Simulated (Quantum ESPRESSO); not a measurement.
# Bands by layer and vacuum level of bilayer T-MgI2

How far below the vacuum do the levels of bilayer T-MgI2 lie, and where along the normal do they sit?

Main program and level: Quantum ESPRESSO 7.5; DFT, PBEsol, plane waves, ultrasoft GBRV pseudopotentials, scalar-relativistic, in the first sound run; inputs show where later runs differ.

The database entry behind the starting cell has ideal inner coordinates that were not refined, so it need not match the best structure at ambient conditions.

## Step 1: Starting point

The structure is trigonal, space group P-3m1 (No. 164). The conventional cell has a = 4.140 Å, b = 4.140 Å, c = 6.880 Å, α = 90.00°, β = 90.00°, γ = 120.00°. I has 3 Mg at 2.94 Å nearest. Nearest to Mg lie 6 I at 2.94 Å. Farther neighbours and most contacts between anions are not listed.

## Step 2: The crystal that the slab is cut from: self-consistent run

The crystal itself, as given and without relaxation, is the reference for what the surface changes.

Input file scf.in:

```
&control
  calculation = 'scf'
  prefix = 'pes'
  outdir = './tmp'
  pseudo_dir = './pp'
  tprnfor = .true.
  tstress = .true.
/
&system
  ibrav = 0
  nat = 3
  ntyp = 2
  ecutwfc = 40.0
  ecutrho = 200.0
  occupations = 'smearing'
  nbnd = 24
  smearing = 'fd'
  degauss = 0.00147
/
&electrons
  conv_thr = 1.8e-08
  mixing_beta = 0.5
  electron_maxstep = 120
/
ATOMIC_SPECIES
I 126.9045 i_pbesol_v1.uspp.F.UPF
Mg 24.3050 mg_pbesol_v1.4.uspp.F.UPF
CELL_PARAMETERS angstrom
 4.140000000 0.000000000 0.000000000
 -2.070000000 3.585345172 0.000000000
 0.000000000 0.000000000 6.880000000
ATOMIC_POSITIONS crystal
I 0.666666667 0.333333333 0.750000000
I 0.333333333 0.666666667 0.250000000
Mg 0.000000000 0.000000000 0.000000000
K_POINTS automatic
12 12 4 0 0 0
```

Launch:

```bash
OMP_NUM_THREADS=1 mpirun -n 4 pw.x -nk 4 -in scf.in > scf.out
```

The program printed:

```text
Program PWSCF v.7.5 starts

     This program is part of the open-source Quantum ESPRESSO suite
     for quantum simulation of materials; please cite
         "P. Giannozzi et al., J. Phys.:Condens. Matter 21 395502 (2009);
         "P. Giannozzi et al., J. Phys.:Condens. Matter 29 465901 (2017);
         "P. Giannozzi et al., J. Chem. Phys. 152 154105 (2020);
          URL
     in publications or presentations arising from this work. More details at

     Parallel version (MPI & OpenMP), running on       4 processor cores
     Number of MPI processes:                 4
     Threads/MPI process:                     1

     MPI processes distributed on     1 nodes
     23804 MiB available memory on the printing compute node when the environment starts

     Current dimensions of program PWSCF are:
     Max number of different atomic species (ntypx) = 10
     Max number of k-points (npk) =  40000
     Max angular momentum in pseudopotentials (lmaxx) =  4
     Message from routine setup:
     using ibrav=0 with symmetry is DISCOURAGED, use correct ibrav instead

     K-points division:     npool     =       4
     Subspace diagonalization in iterative solution of the eigenvalue problem:
     a serial algorithm will be used

     G-vector sticks info
     --------------------
     sticks:   dense  smooth     PW     G-vecs:    dense   smooth      PW
     Sum         847     673    199                32969    23525    3851

     Using Slab Decomposition

     bravais-lattice index     =            0
     lattice parameter (alat)  =       7.8235  a.u.
     unit-cell volume          =     689.1541 (a.u.)^3
     number of atoms/cell      =            3
     number of atomic types    =            2
     number of electrons       =        24.00
     number of Kohn-Sham states=           24
     kinetic-energy cutoff     =      40.0000  Ry
     charge density cutoff     =     200.0000  Ry
     scf convergence threshold =      1.8E-08
     mixing beta               =       0.5000
     number of iterations used =            8  plain     mixing
     Exchange-correlation= SLA  PW   PSX  PSC
                           (   1   4  10   8   0   0   0)

     celldm(1)=   7.823466  celldm(2)=   0.000000  celldm(3)=   0.000000
     celldm(4)=   0.000000  celldm(5)=   0.000000  celldm(6)=   0.000000

     crystal axes: (cart. coord. in units of alat)
               a(1) = (   1.000000   0.000000   0.000000 )
               a(2) = (  -0.500000   0.866025   0.000000 )
               a(3) = (   0.000000   0.000000   1.661836 )

     reciprocal axes: (cart. coord. in units 2 pi/alat)
               b(1) = (  1.000000  0.577350 -0.000000 )
               b(2) = (  0.000000  1.154701  0.000000 )
               b(3) = (  0.000000 -0.000000  0.601744 )

     PseudoPot. # 1 for I  read from file:
     ./pp/i_pbesol_v1.uspp.F.UPF
     Pseudo is Ultrasoft + core correction, Zval =  7.0
     Generated by new atomic code, or converted to UPF format
     Using radial grid of  893 points,  6 beta functions with:
                l(1) =   0
                l(2) =   0
                l(3) =   1
                l(4) =   1
                l(5) =   2
                l(6) =   2
     Q(r) pseudized with  8 coefficients,  rinner =    1.500   1.500   1.500
                                                       1.500   1.500

     PseudoPot. # 2 for Mg read from file:
     ./pp/mg_pbesol_v1.4.uspp.F.UPF
     Pseudo is Ultrasoft, Zval = 10.0
     Generated by new atomic code, or converted to UPF format
     Using radial grid of  821 points,  7 beta functions with:
                l(1) =   0
                l(2) =   0
                l(3) =   0
                l(4) =   1
                l(5) =   1
                l(6) =   2
                l(7) =   2
     Q(r) pseudized with  8 coefficients,  rinner =    1.200   1.200   1.200
                                                       1.200   1.200

     atomic species   valence    mass     pseudopotential
     I                 7.00   126.90450     I ( 1.00)
     Mg               10.00    24.30500     Mg( 1.00)

     12 Sym. Ops., with inversion, found

   Cartesian axes

     site n.     atom                  positions (alat units)
         1        I      tau(   1) = (   0.5000000   0.2886751   1.2463768  )
         2        I      tau(   2) = (  -0.0000000   0.5773503   0.4154589  )
         3        Mg     tau(   3) = (   0.0000000   0.0000000   0.0000000  )

     number of k points=    69  Fermi-Dirac smearing, width (Ry)=  0.0015
                       cart. coord. in units 2pi/alat
        k(    1) = (   0.0000000   0.0000000   0.0000000), wk =   0.0034722
        k(    2) = (   0.0000000   0.0000000   0.1504360), wk =   0.0069444
        k(    3) = (   0.0000000   0.0000000  -0.3008721), wk =   0.0034722
        k(    4) = (   0.0000000   0.0962250   0.0000000), wk =   0.0208333
        k(    5) = (   0.0000000   0.0962250   0.1504360), wk =   0.0208333
        k(    6) = (   0.0000000   0.0962250  -0.3008721), wk =   0.0208333
        k(    7) = (   0.0000000   0.1924501   0.0000000), wk =   0.0208333
        k(    8) = (   0.0000000   0.1924501   0.1504360), wk =   0.0208333
        k(    9) = (   0.0000000   0.1924501  -0.3008721), wk =   0.0208333
        k(   10) = (   0.0000000   0.2886751   0.0000000), wk =   0.0208333
        k(   11) = (   0.0000000   0.2886751   0.1504360), wk =   0.0208333
        k(   12) = (   0.0000000   0.2886751  -0.3008721), wk =   0.0208333
        k(   13) = (   0.0000000   0.3849002   0.0000000), wk =   0.0208333
        k(   14) = (   0.0000000   0.3849002   0.1504360), wk =   0.0208333
        k(   15) = (   0.0000000   0.3849002  -0.3008721), wk =   0.0208333
        k(   16) = (   0.0000000   0.4811252   0.0000000), wk =   0.0208333
[...]
k(   62) = (   0.0000000   0.4811252  -0.1504360), wk =   0.0208333
        k(   63) = (  -0.0833333   0.2405626  -0.1504360), wk =   0.0416667
        k(   64) = (  -0.0833333   0.3367877  -0.1504360), wk =   0.0416667
        k(   65) = (  -0.0833333   0.4330127  -0.1504360), wk =   0.0416667
        k(   66) = (  -0.0833333   0.5292377  -0.1504360), wk =   0.0416667
        k(   67) = (  -0.1666667   0.3849002  -0.1504360), wk =   0.0416667
        k(   68) = (  -0.1666667   0.4811252  -0.1504360), wk =   0.0416667
        k(   69) = (  -0.2500000   0.5292377  -0.1504360), wk =   0.0416667

     Dense  grid:    32969 G-vectors     FFT dimensions: (  36,  36,  60)

     Smooth grid:    23525 G-vectors     FFT dimensions: (  32,  32,  54)

[...]
10.6825  11.2017  11.2017  12.2283  13.2356  13.2356  13.4781  14.2041

          k = 0.0000 0.0000-0.3009 (  2954 PWs)   bands (ev):

   -71.7380 -38.6910 -38.6910 -38.6876  -8.6923  -8.4411   0.4929   1.5842
     2.9475   2.9475   3.0669   3.0669   7.8105   7.9945   9.7644   9.7644
    10.8680  11.0292  11.0292  11.7755  13.2748  14.0073  14.0073  14.1467

          k = 0.0000 0.0962 0.0000 (  2937 PWs)   bands (ev):

   -71.7380 -38.6910 -38.6910 -38.6876  -8.8457  -8.1817  -0.3761   2.5180
     2.7294   2.9010   3.1499   3.1852   7.0343   8.2285   9.5442  10.0715
    10.8148  11.0980  11.5289  12.1438  12.6240  12.7573  14.0471  14.4127

          k = 0.0000 0.0962 0.1504 (  2925 PWs)   bands (ev):

   -71.7380 -38.6910 -38.6910 -38.6876  -8.7747  -8.2762  -0.0531   2.3617
     2.5804   2.7897   2.9929   3.1165   7.4974   8.2876   9.5851  10.0628
    10.6123  10.8899  11.2587  12.4535  12.9843  13.1318  13.5125  14.4383

          k = 0.0000 0.0962-0.3009 (  2936 PWs)   bands (ev):

   -71.7380 -38.6910 -38.6910 -38.6875  -8.6590  -8.4149   0.4925   1.5768
[...]
k = 0.0000 0.1925 0.0000 (  2923 PWs)   bands (ev):

[...]
k = 0.0000 0.1925 0.1504 (  2938 PWs)   bands (ev):

[...]
k = 0.0000 0.1925-0.3009 (  2928 PWs)   bands (ev):

[...]
k = 0.0000 0.2887 0.0000 (  2930 PWs)   bands (ev):

[...]
k = 0.0000 0.2887 0.1504 (  2945 PWs)   bands (ev):

[...]
k = 0.0000 0.2887-0.3009 (  2944 PWs)   bands (ev):

[...]
k = 0.0000 0.3849 0.0000 (  2928 PWs)   bands (ev):

[...]
k = 0.0000 0.3849 0.1504 (  2949 PWs)   bands (ev):

[...]
k = 0.0000 0.3849-0.3009 (  2954 PWs)   bands (ev):

[...]
k = 0.0000 0.4811 0.0000 (  2938 PWs)   bands (ev):

[...]
k = 0.0000 0.4811 0.1504 (  2942 PWs)   bands (ev):

[...]
k = 0.0000 0.4811-0.3009 (  2942 PWs)   bands (ev):

[...]
k = 0.0000-0.5774 0.0000 (  2930 PWs)   bands (ev):

[...]
k = 0.0000-0.5774 0.1504 (  2938 PWs)   bands (ev):

[...]
k = 0.0000-0.5774-0.3009 (  2944 PWs)   bands (ev):

[...]
k = 0.0833 0.1443 0.0000 (  2924 PWs)   bands (ev):

[...]
k = 0.0833 0.1443 0.1504 (  2926 PWs)   bands (ev):

[...]
k = 0.0833 0.1443-0.3009 (  2934 PWs)   bands (ev):

[...]
k = 0.0833 0.2406 0.0000 (  2932 PWs)   bands (ev):

[...]
k = 0.0833 0.2406 0.1504 (  2939 PWs)   bands (ev):

[...]
k = 0.0833 0.2406-0.3009 (  2942 PWs)   bands (ev):

[...]
k = 0.0833 0.3368-0.3009 (  2940 PWs)   bands (ev):

[...]
k = 0.0833 0.4330-0.3009 (  2944 PWs)   bands (ev):

[...]
k = 0.0833 0.5292-0.3009 (  2948 PWs)   bands (ev):

[...]
k = 0.1667 0.2887-0.3009 (  2930 PWs)   bands (ev):

[...]
k = 0.1667 0.3849-0.3009 (  2934 PWs)   bands (ev):

[...]
k = 0.1667 0.4811-0.3009 (  2952 PWs)   bands (ev):

[...]
k = 0.1667 0.5774 0.0000 (  2960 PWs)   bands (ev):

[...]
k = 0.1667 0.5774 0.1504 (  2953 PWs)   bands (ev):

[...]
k = 0.1667 0.5774-0.3009 (  2964 PWs)   bands (ev):

[...]
k = 0.2500 0.4330 0.0000 (  2944 PWs)   bands (ev):

[...]
k = 0.2500 0.4330 0.1504 (  2951 PWs)   bands (ev):

[...]
k = 0.2500 0.4330-0.3009 (  2962 PWs)   bands (ev):

[...]
k = 0.2500 0.5292 0.0000 (  2943 PWs)   bands (ev):

[...]
k = 0.2500 0.5292 0.1504 (  2958 PWs)   bands (ev):

[...]
k = 0.2500 0.5292-0.3009 (  2952 PWs)   bands (ev):

[...]
k = 0.3333 0.5774 0.0000 (  2928 PWs)   bands (ev):

[...]
k = 0.3333 0.5774 0.1504 (  2961 PWs)   bands (ev):

[...]
k = 0.3333 0.5774-0.3009 (  2982 PWs)   bands (ev):

[...]
k = 0.0000 0.0962-0.1504 (  2925 PWs)   bands (ev):

[...]
k = 0.0000 0.1925-0.1504 (  2938 PWs)   bands (ev):

[...]
k = 0.0000 0.2887-0.1504 (  2945 PWs)   bands (ev):

[...]
k = 0.0000 0.3849-0.1504 (  2949 PWs)   bands (ev):

[...]
k = 0.0000 0.4811-0.1504 (  2942 PWs)   bands (ev):

[...]
k =-0.0833 0.2406-0.1504 (  2939 PWs)   bands (ev):

[...]
k =-0.0833 0.3368-0.1504 (  2943 PWs)   bands (ev):

[...]
k =-0.0833 0.4330-0.1504 (  2945 PWs)   bands (ev):

[...]
k =-0.0833 0.5292-0.1504 (  2950 PWs)   bands (ev):

[...]
k =-0.1667 0.3849-0.1504 (  2942 PWs)   bands (ev):

[...]
1.4606   1.6847   2.2722   2.7379   7.6365   8.6780   9.5287  10.1181
    10.4176  10.9888  12.1728  12.8861  13.8892  15.0381  15.5513  15.8657

          k =-0.1667 0.4811-0.1504 (  2947 PWs)   bands (ev):

   -71.7380 -38.6918 -38.6914 -38.6874  -8.1544  -7.9858  -0.1128   0.2940
     1.3528   1.5688   2.1740   2.5952   7.3242   8.7569   9.3928   9.9185
    10.2443  11.9792  12.7956  13.0600  14.0279  15.0881  15.6941  16.4364

          k =-0.2500 0.5292-0.1504 (  2958 PWs)   bands (ev):

   -71.7380 -38.6918 -38.6915 -38.6874  -8.0635  -7.9771  -0.0757   0.4365
     0.8885   1.3496   2.1123   2.4662   7.3276   9.0621   9.6187  10.2216
    10.8778  11.8137  12.2440  12.9382  14.1347  14.3678  15.1624  16.3419

     the Fermi energy is     4.9766 ev

!    total energy              =    -255.60728770 Ry
     estimated scf accuracy    <          9.4E-09 Ry
     smearing contrib. (-TS)   =       0.00000000 Ry
     internal energy E=F+TS    =    -255.60728770 Ry

     The total energy is F=E-TS. E is the sum of the following terms:
     one-electron contribution =    -129.31330824 Ry
     hartree contribution      =      68.42417503 Ry
     xc contribution           =    -112.42607332 Ry
     ewald contribution        =     -82.29208117 Ry

     convergence has been achieved in   7 iterations

     Forces acting on atoms (cartesian axes, Ry/au):

     atom    1 type  1   force =     0.00000000    0.00000000    0.01141221
     atom    2 type  1   force =     0.00000000    0.00000000   -0.01141221
     atom    3 type  2   force =     0.00000000   -0.00000000    0.00000000

     Total force =     0.016139     Total SCF correction =     0.000147

     Computing stress (Cartesian axis) and pressure

          total   stress  (Ry/bohr**3)                   (kbar)     P=       -8.19
  -0.00004561   0.00000000   0.00000000           -6.71        0.00        0.00
   0.00000000  -0.00004561   0.00000000            0.00       -6.71        0.00
   0.00000000   0.00000000  -0.00007590            0.00        0.00      -11.17

     XML data file, charge density, pseudopotentials, collected wavefunctions

     Called by init_run:

     Called by electrons:

     Called by c_bands:

     Called by *egterg:

     Called by h_psi:
                                        0.00s GPU  (     661 calls)

     General routines

     Parallel routines

=------------------------------------------------------------------------------=
   JOB DONE.
=------------------------------------------------------------------------------=
```

Wall time 18 s (4 MPI ranks of Arm Neoverse V1, shared host).

This step gave:

```
free energy       : -3477.7143 eV
Fermi energy      : 4.977 eV
pressure          : -0.819 GPa
gap on the k-mesh : 3.434 eV
```

At this level the gap is 3.43 eV on the k-mesh of the self-consistent run, which can miss the band edges.

[end of part 1 of 8]

[Logs are printed without paths, hosts, clocks, repeated set-up lines and the standing remarks that a program may print on its own settings, such as how far it seeks lower states.]

[Hosts, paths, dates, database ids (printed as entryN), source tags and the programs' standing remarks are cut or masked in the printed files.]

[Maps of the electrostatic potential energy from the unnamed code leave out the sawtooth potential of an applied field or a dipole correction, so their vacuum need not be flat; work functions include it.]
